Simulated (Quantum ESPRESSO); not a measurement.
# Bands by layer and vacuum level of monolayer T-TiTe2, part 2 of 7

How far below the vacuum do the levels of monolayer T-TiTe2 lie, and where along the normal do they sit? Spin–orbit coupling is left out of the bands unless a step names it.

What experiments report for this system:
- Band energy, conduction band minimum at M against Fermi level: -0.08 eV (ARPES, 21.2 eV photons; MBE-grown single layer, measured above the CDW transition; Relative to Fermi level, so depends on doping and substrate charge transfer; telluride end of the alloy series). “Controlling the Charge Density Wave Transition in Single-Layer TiTe2xSe2(1–x) Alloys by Band Gap Engineering”, 2023, pmc:10786161.

Quantum ESPRESSO 7.5; DFT, PBEsol, plane waves, ultrasoft GBRV pseudopotentials, scalar-relativistic.

So far. Step 2 (The crystal that the slab is cut from: self-consistent …): The run ends at a pressure of -2.23 GPa, with forces up to 0.10 eV/Å.

## (3) The crystal that the slab is cut from: levels for the DOS

The levels for the density of states are solved on the fixed potential, without another SCF cycle.

Input file nscf.in:

```
&control
  calculation = 'nscf'
  prefix = 'pes'
  outdir = './tmp'
  pseudo_dir = './pp'
  verbosity = 'high'
/
&system
  ibrav = 0
  nat = 3
  ntyp = 2
  ecutwfc = 40.0
  ecutrho = 200.0
  occupations = 'smearing'
  nbnd = 24
  smearing = 'fd'
  degauss = 0.00147
/
&electrons
  conv_thr = 1.8e-08
  mixing_beta = 0.5
  electron_maxstep = 120
  diago_full_acc = .true.
/
ATOMIC_SPECIES
Te 127.6000 te_pbesol_v1.uspp.F.UPF
Ti 47.8670 ti_pbesol_v1.4.uspp.F.UPF
CELL_PARAMETERS angstrom
 3.777000000 0.000000000 0.000000000
 -1.888500000 3.270977950 0.000000000
 0.000000000 0.000000000 6.498000000
ATOMIC_POSITIONS crystal
Te 0.333333333 0.666666667 0.737200000
Te 0.666666667 0.333333333 0.262800000
Ti 0.000000000 0.000000000 0.000000000
K_POINTS automatic
12 12 6 0 0 0
```

On the command line:

```
OMP_NUM_THREADS=1 mpirun -n 4 pw.x -nk 4 -in nscf.in > nscf.out
```

Output:

```text
[banner, memory and clock lines left out]
Program PWSCF v.7.5 starts

          URL

     Atomic positions and unit cell read from directory:
     ./tmp/pes.save/

     Message from routine setup:
     using ibrav=0 with symmetry is DISCOURAGED, use correct ibrav instead

     G-vector sticks info

     bravais-lattice index     =            0
     lattice parameter (alat)  =       7.1375  a.u.
     unit-cell volume          =     541.7525 (a.u.)^3
     number of atoms/cell      =            3
     number of atomic types    =            2
     number of electrons       =        24.00
     number of Kohn-Sham states=           24
     kinetic-energy cutoff     =      40.0000  Ry
     charge density cutoff     =     200.0000  Ry
     Exchange-correlation= SLA  PW   PSX  PSC
                           (   1   4  10   8   0   0   0)

     celldm(1)=   7.137496  celldm(2)=   0.000000  celldm(3)=   0.000000
     celldm(4)=   0.000000  celldm(5)=   0.000000  celldm(6)=   0.000000

     crystal axes: (cart. coord. in units of alat)
               a(1) = (   1.000000   0.000000   0.000000 )
               a(2) = (  -0.500000   0.866025   0.000000 )
               a(3) = (   0.000000   0.000000   1.720413 )

     reciprocal axes: (cart. coord. in units 2 pi/alat)
               b(1) = (  1.000000  0.577350 -0.000000 )
               b(2) = (  0.000000  1.154701  0.000000 )
               b(3) = (  0.000000 -0.000000  0.581256 )

     PseudoPot. # 1 for Te read from file:
     ./pp/te_pbesol_v1.uspp.F.UPF
     Pseudo is Ultrasoft + core correction, Zval =  6.0
     Generated by new atomic code, or converted to UPF format
     Using radial grid of  891 points,  5 beta functions with:
                l(1) =   0
                l(2) =   0
                l(3) =   1
                l(4) =   1
                l(5) =   2
     Q(r) pseudized with  6 coefficients,  rinner =    1.800   1.800   1.800
                                                       1.800   1.800

     PseudoPot. # 2 for Ti read from file:
     ./pp/ti_pbesol_v1.4.uspp.F.UPF
     Pseudo is Ultrasoft + core correction, Zval = 12.0
     Generated by new atomic code, or converted to UPF format
     Using radial grid of  851 points,  6 beta functions with:
                l(1) =   0
                l(2) =   0
                l(3) =   1
                l(4) =   1
                l(5) =   2
                l(6) =   2
     Q(r) pseudized with  6 coefficients,  rinner =    1.000   1.000   1.000
                                                       1.000   1.000

     atomic species   valence    mass     pseudopotential
     Te                6.00   127.60000     Te( 1.00)
     Ti               12.00    47.86700     Ti( 1.00)

     12 Sym. Ops., with inversion, found

                                    s                        frac. trans.

      isym =  1     identity

 cryst.   s( 1) = (     1          0          0      )
                  (     0          1          0      )
                  (     0          0          1      )

 cart.    s( 1) = (  1.0000000 -0.0000000  0.0000000 )
                  (  0.0000000  1.0000000  0.0000000 )
                  (  0.0000000  0.0000000  1.0000000 )

      isym =  2     180 deg rotation - cart. axis [1,0,0]

 cryst.   s( 2) = (     1          0          0      )
                  (    -1         -1          0      )
                  (     0          0         -1      )

 cart.    s( 2) = (  1.0000000 -0.0000000  0.0000000 )
                  (  0.0000000 -1.0000000  0.0000000 )
                  (  0.0000000  0.0000000 -1.0000000 )

      isym =  3     120 deg rotation - cryst. axis [0,0,1]

 cryst.   s( 3) = (     0          1          0      )
                  (    -1         -1          0      )
                  (     0          0          1      )

 cart.    s( 3) = ( -0.5000000 -0.8660254  0.0000000 )
                  (  0.8660254 -0.5000000  0.0000000 )
                  (  0.0000000  0.0000000  1.0000000 )

      isym =  4     120 deg rotation - cryst. axis [0,0,-1]

 cryst.   s( 4) = (    -1         -1          0      )
                  (     1          0          0      )
                  (     0          0          1      )

 cart.    s( 4) = ( -0.5000000  0.8660254  0.0000000 )
                  ( -0.8660254 -0.5000000  0.0000000 )
                  (  0.0000000  0.0000000  1.0000000 )

      isym =  5     180 deg rotation - cryst. axis [0,1,0]

 cryst.   s( 5) = (    -1         -1          0      )
[...]
cart.    s( 5) = ( -0.5000000 -0.8660254  0.0000000 )
[...]
isym =  6     180 deg rotation - cryst. axis [1,1,0]

 cryst.   s( 6) = (     0          1          0      )
[...]
cart.    s( 6) = ( -0.5000000  0.8660254  0.0000000 )
[...]
isym =  7     inversion

 cryst.   s( 7) = (    -1          0          0      )
[...]
cart.    s( 7) = ( -1.0000000  0.0000000  0.0000000 )
[...]
isym =  8     inv. 180 deg rotation - cart. axis [1,0,0]

 cryst.   s( 8) = (    -1          0          0      )
[...]
cart.    s( 8) = ( -1.0000000  0.0000000  0.0000000 )
[...]
isym =  9     inv. 120 deg rotation - cryst. axis [0,0,1]

 cryst.   s( 9) = (     0         -1          0      )
[...]
cart.    s( 9) = (  0.5000000  0.8660254  0.0000000 )
[...]
isym = 10     inv. 120 deg rotation - cryst. axis [0,0,-1]

 cryst.   s(10) = (     1          1          0      )
[...]
cart.    s(10) = (  0.5000000 -0.8660254  0.0000000 )
[...]
isym = 11     inv. 180 deg rotation - cryst. axis [0,1,0]

 cryst.   s(11) = (     1          1          0      )
                  (     0         -1          0      )
                  (     0          0          1      )

 cart.    s(11) = (  0.5000000  0.8660254  0.0000000 )
                  (  0.8660254 -0.5000000  0.0000000 )
                  (  0.0000000  0.0000000  1.0000000 )

      isym = 12     inv. 180 deg rotation - cryst. axis [1,1,0]

 cryst.   s(12) = (     0         -1          0      )
                  (    -1          0          0      )
                  (     0          0          1      )

 cart.    s(12) = (  0.5000000 -0.8660254  0.0000000 )
                  ( -0.8660254 -0.5000000  0.0000000 )
                  (  0.0000000  0.0000000  1.0000000 )

   Cartesian axes

     site n.     atom                  positions (alat units)
         1        Te     tau(   1) = (  -0.0000000   0.5773503   1.2682885  )
[...]
occupation numbers
     1.0000   1.0000   1.0000   1.0000   1.0000   1.0000   1.0000   1.0000
     1.0000   1.0000   0.0000   0.0000   0.0000   0.0000   0.0000   0.0000
     0.0000   0.0000   0.0000   0.0000   0.0000   0.0000   0.0000   0.0000

          k = 0.0000 0.0000 0.1938 (  2305 PWs)   bands (ev):

   -49.4054 -25.7620 -25.7620 -25.7225  -4.3210  -3.5700   3.6584   6.1640
     6.2169   6.2169   8.2276   8.2276   8.6700   8.6700   8.8309  11.2394
    11.2394  13.1602  14.7842  15.4865  15.4865  16.1892  17.2151  17.2151

     occupation numbers
     1.0000   1.0000   1.0000   1.0000   1.0000   1.0000   1.0000   1.0000
[...]
k = 0.0000 0.0000-0.2906 (  2316 PWs)   bands (ev):

[...]
occupation numbers
[...]
k = 0.0000 0.0962 0.0000 (  2313 PWs)   bands (ev):

[...]
occupation numbers
[...]
k = 0.0000 0.0962 0.0969 (  2319 PWs)   bands (ev):

[...]
occupation numbers
[...]
k = 0.0000 0.0962 0.1938 (  2311 PWs)   bands (ev):

[...]
occupation numbers
[...]
k = 0.0000 0.0962-0.2906 (  2314 PWs)   bands (ev):

[...]
occupation numbers
[...]
k = 0.0000 0.1925 0.0000 (  2313 PWs)   bands (ev):

[...]
occupation numbers
[...]
k = 0.0000 0.1925 0.0969 (  2308 PWs)   bands (ev):

[...]
occupation numbers
[...]
k = 0.0000 0.1925 0.1938 (  2304 PWs)   bands (ev):

[...]
occupation numbers
[...]
k = 0.0000 0.1925-0.2906 (  2316 PWs)   bands (ev):

[...]
occupation numbers
[...]
k = 0.0000 0.2887 0.0000 (  2308 PWs)   bands (ev):

[...]
occupation numbers
[...]
k = 0.0000 0.2887 0.0969 (  2314 PWs)   bands (ev):

[...]
occupation numbers
[...]
k = 0.0000 0.2887 0.1938 (  2316 PWs)   bands (ev):

[...]
occupation numbers
[...]
k = 0.0000 0.2887-0.2906 (  2310 PWs)   bands (ev):

[...]
occupation numbers
[...]
k = 0.0000 0.3849 0.0000 (  2306 PWs)   bands (ev):

[...]
k = 0.0000 0.3849 0.0969 (  2319 PWs)   bands (ev):

[...]
k = 0.0000 0.3849 0.1938 (  2316 PWs)   bands (ev):

[...]
k = 0.0000 0.3849-0.2906 (  2320 PWs)   bands (ev):

[...]
k = 0.0000 0.4811 0.0000 (  2318 PWs)   bands (ev):

[...]
k = 0.0000 0.4811-0.2906 (  2324 PWs)   bands (ev):

[...]
k = 0.0000-0.5774 0.0000 (  2300 PWs)   bands (ev):

[...]
k = 0.0000-0.5774 0.0969 (  2304 PWs)   bands (ev):

[...]
k = 0.0000-0.5774 0.1938 (  2314 PWs)   bands (ev):

[...]
k = 0.0000-0.5774-0.2906 (  2348 PWs)   bands (ev):

[...]
k = 0.0833 0.1443-0.2906 (  2310 PWs)   bands (ev):

[...]
k = 0.0833 0.2406-0.2906 (  2314 PWs)   bands (ev):

[...]
k = 0.0833 0.3368-0.2906 (  2304 PWs)   bands (ev):

[...]
k = 0.0833 0.4330-0.2906 (  2318 PWs)   bands (ev):

[...]
k = 0.0833 0.5292-0.2906 (  2318 PWs)   bands (ev):

[...]
k = 0.1667 0.2887-0.2906 (  2298 PWs)   bands (ev):

[...]
k = 0.1667 0.3849-0.2906 (  2302 PWs)   bands (ev):

[...]
k = 0.1667 0.4811-0.2906 (  2312 PWs)   bands (ev):

[...]
k = 0.1667 0.5774-0.2906 (  2330 PWs)   bands (ev):

[...]
k = 0.2500 0.4330 0.0969 (  2329 PWs)   bands (ev):

[...]
k = 0.2500 0.4330 0.1938 (  2314 PWs)   bands (ev):

[...]
k = 0.2500 0.4330-0.2906 (  2304 PWs)   bands (ev):

[...]
k = 0.2500 0.5292 0.0000 (  2331 PWs)   bands (ev):

[...]
k = 0.2500 0.5292 0.0969 (  2325 PWs)   bands (ev):

[...]
k = 0.2500 0.5292 0.1938 (  2320 PWs)   bands (ev):

[...]
k = 0.3333 0.5774 0.0000 (  2337 PWs)   bands (ev):

[...]
k = 0.3333 0.5774 0.0969 (  2325 PWs)   bands (ev):

[...]
k = 0.3333 0.5774 0.1938 (  2313 PWs)   bands (ev):

[...]
k = 0.0000 0.1925-0.0969 (  2308 PWs)   bands (ev):

[...]
k = 0.0000 0.1925-0.1938 (  2304 PWs)   bands (ev):

[...]
k = 0.0000 0.2887-0.0969 (  2314 PWs)   bands (ev):

[...]
k = 0.0000 0.2887-0.1938 (  2316 PWs)   bands (ev):

[...]
k = 0.0000 0.3849-0.0969 (  2319 PWs)   bands (ev):

[...]
k = 0.0000 0.3849-0.1938 (  2316 PWs)   bands (ev):

[...]
k = 0.0000 0.4811-0.0969 (  2314 PWs)   bands (ev):

[...]
k = 0.0000 0.4811-0.1938 (  2325 PWs)   bands (ev):

[...]
k =-0.0833 0.2406-0.0969 (  2307 PWs)   bands (ev):

[...]
k =-0.0833 0.2406-0.1938 (  2312 PWs)   bands (ev):

[...]
k =-0.0833 0.3368-0.0969 (  2312 PWs)   bands (ev):

[...]
k =-0.0833 0.3368-0.1938 (  2308 PWs)   bands (ev):

[...]
k =-0.0833 0.4330-0.0969 (  2311 PWs)   bands (ev):

[...]
k =-0.0833 0.4330-0.1938 (  2315 PWs)   bands (ev):

[...]
k =-0.0833 0.5292-0.0969 (  2311 PWs)   bands (ev):

[...]
occupation numbers
[...]
k =-0.0833 0.5292-0.1938 (  2318 PWs)   bands (ev):

[...]
occupation numbers
[...]
k =-0.1667 0.3849-0.0969 (  2311 PWs)   bands (ev):

[...]
occupation numbers
[...]
k =-0.1667 0.3849-0.1938 (  2310 PWs)   bands (ev):

[...]
occupation numbers
[...]
k =-0.1667 0.4811-0.0969 (  2317 PWs)   bands (ev):

[...]
occupation numbers
[...]
k =-0.1667 0.4811-0.1938 (  2313 PWs)   bands (ev):

[...]
occupation numbers
[...]
k =-0.2500 0.5292-0.0969 (  2325 PWs)   bands (ev):

[...]
occupation numbers
[...]
1.0000   1.0000   1.0000   1.0000   0.0000   0.0000   0.0000   0.0000
     0.0000   0.0000   0.0000   0.0000   0.0000   0.0000   0.0000   0.0000

          k =-0.2500 0.5292-0.1938 (  2320 PWs)   bands (ev):

   -49.4020 -25.7971 -25.7847 -25.7123  -2.6827  -2.5270   3.4187   3.7601
     4.5095   5.1368   5.8166   6.2055   8.5753   9.0009   9.0708  10.2290
    10.8351  13.1455  13.7064  14.3457  15.9885  16.7764  17.3187  18.7477

     occupation numbers
     1.0000   1.0000   1.0000   1.0000   1.0000   1.0000   1.0000   1.0000
     1.0000   1.0000   1.0000   1.0000   0.0000   0.0000   0.0000   0.0000
     0.0000   0.0000   0.0000   0.0000   0.0000   0.0000   0.0000   0.0000

     the Fermi energy is     7.8671 ev
     (compare with:     7.8865 eV, computed in scf)

     XML data file, pseudopotentials, collected wavefunctions

                                        0.00s GPU  (    1166 calls)
```

It took 6.8 s on 4 MPI ranks of AMD EPYC 9R45, shared host.

Numbers from this step:

* Fermi energy: 7.867 eV

[end of part 2 of 7]

[Logs are printed without paths, hosts, clocks, repeated set-up lines and the standing remarks that a program may print on its own settings, such as how far it seeks lower states.]

[Hosts, paths, dates, database ids (printed as entryN), source tags and the programs' standing remarks are cut or masked in the printed files.]

[Maps of the electrostatic potential energy from the unnamed code leave out the sawtooth potential of an applied field or a dipole correction, so their vacuum need not be flat; work functions include it.]
